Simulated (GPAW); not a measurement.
# Calculated records

```cif
data_gan
_symmetry_space_group_name_H-M 'F-43m'
_symmetry_Int_Tables_number 216
_cell_length_a 4.5070
_cell_length_b 4.5070
_cell_length_c 4.5070
_cell_angle_alpha 90.000
_cell_angle_beta 90.000
_cell_angle_gamma 90.000
_cell_volume 91.55
loop_
_atom_site_label
_atom_site_type_symbol
_atom_site_symmetry_multiplicity
_atom_site_Wyckoff_symbol
_atom_site_fract_x
_atom_site_fract_y
_atom_site_fract_z
_atom_site_occupancy
Ga1 Ga 4 a 0.00000 0.00000 0.00000 1
N1 N 4 d 0.25000 0.25000 0.75000 1
_calc_subject 'How GaN absorbs and reflects light'
_calc_method 'DFT, PBE, plane-wave PAW (GPAW data sets), scalar-relativistic, RPA, optical limit'
_calc_program 'GPAW 26.7.0'
_calc_settings 'response mesh 13×13×13, line width 0.15 eV, local field cutoff 50 eV, cutoff 500 eV, RPA kernel'
_calc_cost '1 run, 4.3 s in all on 1 thread of Intel Xeon at 2.60GHz (Ice Lake), shared host (the runs of this entry)'
_calc_notes 'Excitons and phonon-assisted transitions are missing; PBE gaps are as a rule too small, which pulls the onset down and ε∞ up. Distinct maxima of Im ε, read by a parabola through the highest points, lie at 6.10 eV (7.3), 7.17 eV (7.9), 7.76 eV (6.7) and 9.62 eV (5.6).'
_calc_electronic_dielectric_constant_eps_infinity_mean_over_x_y_and_z_by_symmetry_where_fewer_were_run_rpa '5.82'
_calc_main_peak_of_im_epsilon_first_axis '7.17 eV'
```

[Machine, clock and banner lines and Python warnings are left out of the logs.]

[Logs are printed without paths, hosts, clocks, repeated set-up lines and the standing remarks that a program may print on its own settings, such as how far it seeks lower states.]

[Hosts, paths, dates, database ids (printed as entryN), source tags and the programs' standing remarks are cut or masked in the printed files.]
